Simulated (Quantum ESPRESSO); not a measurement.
# Carriers in ZrO2 (Cubic zirconia), part 2 of 5

Aim: where do the bands of ZrO2 (Cubic zirconia) have their extrema, how heavy are electrons and holes, and what Seebeck coefficient follows?

Quantum ESPRESSO 7.5; DFT PBE, scalar-relativistic, plane waves, PseudoDojo norm-conserving pseudopotentials.

So far, gap on the ground-state mesh (eV): step 2 (a first look on a coarse mesh) 3.40.

The database entry behind the starting cell differs from later determinations by our own check (about 0.5 % short), so it need not match the best structure at ambient conditions.

## (3) Ground state

The self-consistent density of the unstrained cell, on which its band runs build.

File scf.in:

```
&CONTROL
  calculation = 'scf'
  prefix      = 'x'
  outdir      = './tmp'
  pseudo_dir  = './pseudo'
  tprnfor     = .true.
  tstress     = .true.
/
&SYSTEM
  ibrav       = 0
  nat         = 3
  ntyp        = 2
  ecutwfc     = 84.0
  occupations = 'fixed'
  nbnd        = 14
/
&ELECTRONS
  conv_thr         = 1.0d-12
  mixing_beta      = 0.7
  electron_maxstep = 100
/
ATOMIC_SPECIES
 Zr     91.2240  Zr.upf
 O      15.9990  O.upf
CELL_PARAMETERS angstrom
     0.000000000    2.535000000    2.535000000
     2.535000000    0.000000000    2.535000000
     2.535000000    2.535000000    0.000000000
ATOMIC_POSITIONS crystal
 Zr     0.000000000   0.000000000   0.000000000
 O      0.250000000   0.250000000   0.250000000
 O      0.750000000   0.750000000   0.750000000
K_POINTS automatic
 8 8 8 0 0 0
```

Command:

```sh
OMP_NUM_THREADS=1 mpirun -n 8 pw.x -nk 8 -in scf.in > scf.out
```

Log:

```text
[banner, memory and clock lines left out]
Program PWSCF v.7.5

     Message from routine setup:
     using ibrav=0 with symmetry is DISCOURAGED, use correct ibrav instead

     G-vector sticks info

     bravais-lattice index     =            0
     lattice parameter (alat)  =       6.7747  a.u.
     unit-cell volume          =     219.8672 (a.u.)^3
     number of atoms/cell      =            3
     number of atomic types    =            2
     number of electrons       =        24.00
     number of Kohn-Sham states=           14
     kinetic-energy cutoff     =      84.0000  Ry
     charge density cutoff     =     336.0000  Ry
     scf convergence threshold =      1.0E-12
     mixing beta               =       0.7000
     number of iterations used =            8  plain     mixing
     Exchange-correlation= PBE
                           (   1   4   3   4   0   0   0)

     celldm(1)=   6.774727  celldm(2)=   0.000000  celldm(3)=   0.000000
     celldm(4)=   0.000000  celldm(5)=   0.000000  celldm(6)=   0.000000

     crystal axes: (cart. coord. in units of alat)
               a(1) = (   0.000000   0.707107   0.707107 )
               a(2) = (   0.707107   0.000000   0.707107 )
               a(3) = (   0.707107   0.707107   0.000000 )

     reciprocal axes: (cart. coord. in units 2 pi/alat)
               b(1) = ( -0.707107  0.707107  0.707107 )
               b(2) = (  0.707107 -0.707107  0.707107 )
               b(3) = (  0.707107  0.707107 -0.707107 )

     PseudoPot. # 1 for Zr read from file:
     ./pseudo/Zr.upf
     Pseudo is Norm-conserving + core correction, Zval = 12.0
     Using radial grid of 1622 points,  6 beta functions with:
                l(1) =   0
                l(2) =   0
                l(3) =   1
                l(4) =   1
                l(5) =   2
                l(6) =   2

     PseudoPot. # 2 for O  read from file:
     ./pseudo/O.upf
     Pseudo is Norm-conserving + core correction, Zval =  6.0
     Using radial grid of  936 points,  5 beta functions with:
                l(1) =   0
                l(2) =   0
                l(3) =   1
                l(4) =   1
                l(5) =   2

     atomic species   valence    mass     pseudopotential
     Zr               12.00    91.22400     Zr( 1.00)
     O                 6.00    15.99900     O ( 1.00)

     48 Sym. Ops., with inversion, found

   Cartesian axes

     site n.     atom                  positions (alat units)
         1        Zr     tau(   1) = (   0.0000000   0.0000000   0.0000000  )
         2        O      tau(   2) = (   0.3535534   0.3535534   0.3535534  )
         3        O      tau(   3) = (   1.0606602   1.0606602   1.0606602  )

     number of k points=    29
                       cart. coord. in units 2pi/alat
        k(    1) = (   0.0000000   0.0000000   0.0000000), wk =   0.0039062
        k(    2) = (   0.0883883   0.0883883  -0.0883883), wk =   0.0312500
        k(    3) = (   0.1767767   0.1767767  -0.1767767), wk =   0.0312500
        k(    4) = (   0.2651650   0.2651650  -0.2651650), wk =   0.0312500
        k(    5) = (  -0.3535534  -0.3535534   0.3535534), wk =   0.0156250
        k(    6) = (   0.1767767   0.0000000   0.0000000), wk =   0.0234375
        k(    7) = (   0.2651650   0.0883883  -0.0883883), wk =   0.0937500
        k(    8) = (   0.3535534   0.1767767  -0.1767767), wk =   0.0937500
        k(    9) = (  -0.2651650  -0.4419417   0.4419417), wk =   0.0937500
        k(   10) = (  -0.1767767  -0.3535534   0.3535534), wk =   0.0937500
        k(   11) = (  -0.0883883  -0.2651650   0.2651650), wk =   0.0937500
        k(   12) = (   0.0000000  -0.1767767   0.1767767), wk =   0.0468750
        k(   13) = (   0.3535534   0.0000000   0.0000000), wk =   0.0234375
        k(   14) = (   0.4419417   0.0883883  -0.0883883), wk =   0.0937500
        k(   15) = (  -0.1767767  -0.5303301   0.5303301), wk =   0.0937500
        k(   16) = (  -0.0883883  -0.4419417   0.4419417), wk =   0.0937500
[...]
k(   22) = (   0.3535534   0.1767767   0.0000000), wk =   0.0937500
        k(   23) = (  -0.2651650  -0.4419417   0.6187184), wk =   0.1875000
        k(   24) = (  -0.1767767  -0.3535534   0.5303301), wk =   0.0937500
        k(   25) = (  -0.1767767  -0.5303301   0.7071068), wk =   0.0937500
        k(   26) = (  -0.0883883  -0.4419417   0.6187184), wk =   0.1875000
        k(   27) = (   0.0000000  -0.3535534   0.5303301), wk =   0.0937500
        k(   28) = (  -0.7071068   0.1767767  -0.0000000), wk =   0.0468750
        k(   29) = (  -0.7071068   0.3535534   0.0000000), wk =   0.0234375

     Dense  grid:    22995 G-vectors     FFT dimensions: (  40,  40,  40)

     Initial potential from superposition of free atoms

     starting charge      23.9976, renormalised to      24.0000
     Starting wfcs are   18 randomized atomic wfcs

     per-process dynamical memory:    22.6 Mb

     Self-consistent Calculation

     iteration #  1     ecut=    84.00 Ry     beta= 0.70
     Davidson diagonalization with overlap
     ethr =  1.00E-02,  avg # of iterations =  2.0

     total energy              =    -167.26431437 Ry
     estimated scf accuracy    <       1.12706409 Ry

     iteration #  2     ecut=    84.00 Ry     beta= 0.70
     Davidson diagonalization with overlap
     ethr =  4.70E-03,  avg # of iterations =  4.3

     total energy              =    -167.30807265 Ry
     estimated scf accuracy    <       2.34195477 Ry

     iteration #  3     ecut=    84.00 Ry     beta= 0.70
     Davidson diagonalization with overlap
     ethr =  4.70E-03,  avg # of iterations =  3.0

     total energy              =    -167.80584100 Ry
     estimated scf accuracy    <       0.01013840 Ry

     iteration #  4     ecut=    84.00 Ry     beta= 0.70
     Davidson diagonalization with overlap
     ethr =  4.22E-05,  avg # of iterations =  4.7

     total energy              =    -167.80825690 Ry
     estimated scf accuracy    <       0.01764989 Ry

     iteration #  5     ecut=    84.00 Ry     beta= 0.70
     Davidson diagonalization with overlap
     ethr =  4.22E-05,  avg # of iterations =  3.6

     total energy              =    -167.81255816 Ry
     estimated scf accuracy    <       0.00044279 Ry

     iteration #  6     ecut=    84.00 Ry     beta= 0.70
     Davidson diagonalization with overlap
     ethr =  1.84E-06,  avg # of iterations =  2.9

     total energy              =    -167.81246175 Ry
     estimated scf accuracy    <       0.00034726 Ry

     iteration #  7     ecut=    84.00 Ry     beta= 0.70
     Davidson diagonalization with overlap
     ethr =  1.45E-06,  avg # of iterations =  2.6

[...]
iteration #  9     ecut=    84.00 Ry     beta= 0.70
     Davidson diagonalization with overlap
     ethr =  4.88E-09,  avg # of iterations =  5.1

     total energy              =    -167.81254148 Ry
     estimated scf accuracy    <       0.00000079 Ry

     iteration # 10     ecut=    84.00 Ry     beta= 0.70
     Davidson diagonalization with overlap
     ethr =  3.29E-09,  avg # of iterations =  2.0

     total energy              =    -167.81254152 Ry
     estimated scf accuracy    <       0.00000013 Ry

     iteration # 11     ecut=    84.00 Ry     beta= 0.70
     Davidson diagonalization with overlap
     ethr =  5.54E-10,  avg # of iterations =  2.9

     total energy              =    -167.81254154 Ry
     estimated scf accuracy    <       0.00000002 Ry

     iteration # 12     ecut=    84.00 Ry     beta= 0.70
     Davidson diagonalization with overlap
     ethr =  8.91E-11,  avg # of iterations =  3.6

     total energy              =    -167.81254154 Ry
     estimated scf accuracy    <          4.1E-09 Ry

     iteration # 13     ecut=    84.00 Ry     beta= 0.70
     Davidson diagonalization with overlap
     ethr =  1.71E-11,  avg # of iterations =  4.0

     total energy              =    -167.81254154 Ry
     estimated scf accuracy    <          2.9E-10 Ry

     iteration # 14     ecut=    84.00 Ry     beta= 0.70
     Davidson diagonalization with overlap
     ethr =  1.19E-12,  avg # of iterations =  2.7

     total energy              =    -167.81254154 Ry
     estimated scf accuracy    <          1.4E-11 Ry

     iteration # 15     ecut=    84.00 Ry     beta= 0.70
     Davidson diagonalization with overlap
     ethr =  1.00E-13,  avg # of iterations =  3.9

     End of self-consistent calculation

          k = 0.0000 0.0000 0.0000 (  2837 PWs)   bands (ev):

   -35.6190 -13.4421 -13.4421 -13.4421  -5.7745  -3.1605   7.1272   7.1272
     7.1272  11.8794  11.8794  11.8794  15.8136  15.8136

          k = 0.0884 0.0884-0.0884 (  2824 PWs)   bands (ev):

   -35.6117 -13.5592 -13.4530 -13.4530  -5.5506  -3.3219   7.2796   7.2796
     7.5554  11.5134  11.5977  11.5977  16.1032  16.1032

          k = 0.1768 0.1768-0.1768 (  2860 PWs)   bands (ev):

   -35.5942 -13.8221 -13.4790 -13.4790  -5.0720  -3.6069   7.6529   7.6529
     8.5613  10.7805  11.1053  11.1053  16.5203  16.5203

          k = 0.2652 0.2652-0.2652 (  2869 PWs)   bands (ev):

   -35.5767 -14.0624 -13.5048 -13.5048  -4.8093  -3.6196   8.0150   8.0150
     9.5122  10.1688  10.8198  10.8198  16.5627  16.5627

          k =-0.3536-0.3536 0.3536 (  2884 PWs)   bands (ev):

   -35.5694 -14.1565 -13.5154 -13.5154  -4.8020  -3.5066   8.1509   8.1509
     9.8770   9.9333  10.7681  10.7681  16.4657  16.4657

          k = 0.1768 0.0000 0.0000 (  2826 PWs)   bands (ev):

   -35.6093 -13.5725 -13.4692 -13.4692  -5.4696  -3.3803   7.3159   7.3159
     7.7528  10.6771  11.9147  11.9147  15.9881  16.2967

          k = 0.2652 0.0884-0.0884 (  2853 PWs)   bands (ev):

   -35.5953 -13.7670 -13.4999 -13.4990  -5.0485  -3.6441   7.6118   7.6286
     8.6322   9.7913  11.6341  11.6997  16.3038  16.6439

          k = 0.3536 0.1768-0.1768 (  2853 PWs)   bands (ev):

   -35.5777 -13.9906 -13.5490 -13.5248  -4.6777  -3.7643   7.9469   7.9967
     9.3229   9.7047  11.1508  11.2755  16.5111  16.7575

          k =-0.2652-0.4419 0.4419 (  2869 PWs)   bands (ev):

   -35.5670 -14.1144 -13.5924 -13.5316  -4.6414  -3.6173   7.9823   8.2975
     9.3066  10.3384  10.7871  11.0462  16.5697  16.5932

          k =-0.1768-0.3536 0.3536 (  2858 PWs)   bands (ev):

   -35.5694 -14.0818 -13.6028 -13.5156  -4.6370  -3.6638   7.8731   8.3805
     9.5069  10.1775  10.3360  11.3742  16.3835  16.8196

          k =-0.0884-0.2652 0.2652 (  2861 PWs)   bands (ev):

   -35.5836 -13.9116 -13.5701 -13.4860  -4.7766  -3.7531   7.6724   8.0575
     9.3102  10.0118  10.3721  11.7496  16.3486  16.9076

          k = 0.0000-0.1768 0.1768 (  2850 PWs)   bands (ev):

   -35.6011 -13.6955 -13.5063 -13.4600  -5.2283  -3.5328   7.4263   7.5651
     8.2256  10.7523  10.9244  11.9450  16.1945  16.5811

          k = 0.3536 0.0000 0.0000 (  2858 PWs)   bands (ev):

   -35.5860 -13.8592 -13.5341 -13.5341  -4.7236  -3.8500   7.8666   7.8666
     8.6505   9.3652  11.8388  11.8388  16.4475  16.6611

          k = 0.4419 0.0884-0.0884 (  2861 PWs)   bands (ev):

   -35.5719 -14.0042 -13.5976 -13.5636  -4.3241  -4.0275   7.7817   8.2676
     8.4140  10.4135  11.4976  11.5020  16.6785  16.7070

          k =-0.1768-0.5303 0.5303 (  2864 PWs)   bands (ev):

   -35.5612 -14.0654 -13.7101 -13.5704  -4.3090  -3.8368   7.5075   8.6699
     8.7193  10.8324  11.1973  11.2580  16.6345  16.8922

          k =-0.0884-0.4419 0.4419 (  2861 PWs)   bands (ev):

   -35.5602 -14.0144 -13.8024 -13.5507  -4.3047  -3.8130   7.5897   8.8115
     9.0061   9.9857  11.1725  11.5437  16.4185  17.1119

          k = 0.0000-0.3536 0.3536 (  2854 PWs)   bands (ev):

[...]
k = 0.5303-0.0000 0.0000 (  2854 PWs)   bands (ev):

[...]
k =-0.0884-0.6187 0.6187 (  2859 PWs)   bands (ev):

[...]
k = 0.0000-0.5303 0.5303 (  2870 PWs)   bands (ev):

[...]
k =-0.7071 0.0000 0.0000 (  2874 PWs)   bands (ev):

[...]
k = 0.3536 0.1768 0.0000 (  2861 PWs)   bands (ev):

   -35.5812 -13.9039 -13.5948 -13.5131  -4.6276  -3.8678   7.7395   8.1258
[...]
k =-0.2652-0.4419 0.6187 (  2854 PWs)   bands (ev):

   -35.5670 -14.0173 -13.6906 -13.5426  -4.3733  -3.8804   7.7838   8.4691
[...]
k =-0.1768-0.3536 0.5303 (  2848 PWs)   bands (ev):

   -35.5612 -14.0597 -13.7307 -13.5571  -4.3912  -3.7489   7.7938   8.3920
[...]
k =-0.1768-0.5303 0.7071 (  2856 PWs)   bands (ev):

   -35.5612 -14.0712 -13.6820 -13.5911  -4.1662  -3.9853   7.3160   8.4461
     8.9129  10.8755  11.3537  11.4254  16.6279  16.9378

          k =-0.0884-0.4419 0.6187 (  2862 PWs)   bands (ev):

   -35.5554 -14.0312 -13.8149 -13.6022  -4.1595  -3.8615   7.3407   8.2899
     9.4471  10.3227  11.1890  11.9169  16.6978  17.0713

          k = 0.0000-0.3536 0.5303 (  2864 PWs)   bands (ev):

   -35.5578 -13.9566 -13.8760 -13.5787  -4.1056  -3.9615   7.6511   8.1872
     9.5011   9.9304  11.3489  11.6648  16.5641  17.1255

          k =-0.7071 0.1768-0.0000 (  2862 PWs)   bands (ev):

   -35.5530 -14.1331 -13.7177 -13.6267  -4.2811  -3.7007   6.7809   8.7437
     9.4722  10.6214  10.9486  12.3168  16.5317  17.2067

          k =-0.7071 0.3536 0.0000 (  2872 PWs)   bands (ev):

   -35.5529 -13.9320 -13.9320 -13.6288  -3.9822  -3.9822   7.6379   7.7261
    10.0218  10.0218  11.0203  12.2106  16.9131  17.0652

     highest occupied, lowest unoccupied level (ev):    12.4144   15.8136

!    total energy              =    -167.81254154 Ry
     estimated scf accuracy    <          4.0E-13 Ry

     The total energy is the sum of the following terms:
     one-electron contribution =     -21.92701886 Ry
     hartree contribution      =      26.75819236 Ry
     xc contribution           =     -36.98349716 Ry
     ewald contribution        =    -135.66021788 Ry

     convergence has been achieved in  15 iterations

     Forces acting on atoms (cartesian axes, Ry/au):

     atom    1 type  1   force =    -0.00000000    0.00000000    0.00000000
     atom    2 type  2   force =    -0.00000000    0.00000000   -0.00000000
     atom    3 type  2   force =     0.00000000   -0.00000000    0.00000000

     Total force =     0.000000     Total SCF correction =     0.000000

     Computing stress (Cartesian axis) and pressure

          total   stress  (Ry/bohr**3)                   (kbar)     P=       62.91
   0.00042763  -0.00000000  -0.00000000           62.91       -0.00       -0.00
  -0.00000000   0.00042763  -0.00000000           -0.00       62.91       -0.00
  -0.00000000  -0.00000000   0.00042763           -0.00       -0.00       62.91

     XML data file, charge density, pseudopotentials, collected wavefunctions
```

It took 4.2 s on 8 MPI ranks of Intel Xeon 6975P-C (Granite Rapids), shared host; peak memory 0.08 GiB.

This step gave:

| Quantity | Value |
| --- | --- |
| pressure | 6.291 GPa |
| gap on the ground-state mesh | 3.399 eV |

At this level the gap is 3.40 eV on the k-mesh of the self-consistent run, which can miss the band edges.

(Part 2 of 5 ends here.)

[Launcher and loader lines and one remark on files are left out of these logs.]

[Logs are printed without paths, hosts, clocks, repeated set-up lines and the standing remarks that a program may print on its own settings, such as how far it seeks lower states.]

[Hosts, paths, dates, database ids (printed as entryN), source tags and the programs' standing remarks are cut or masked in the printed files.]
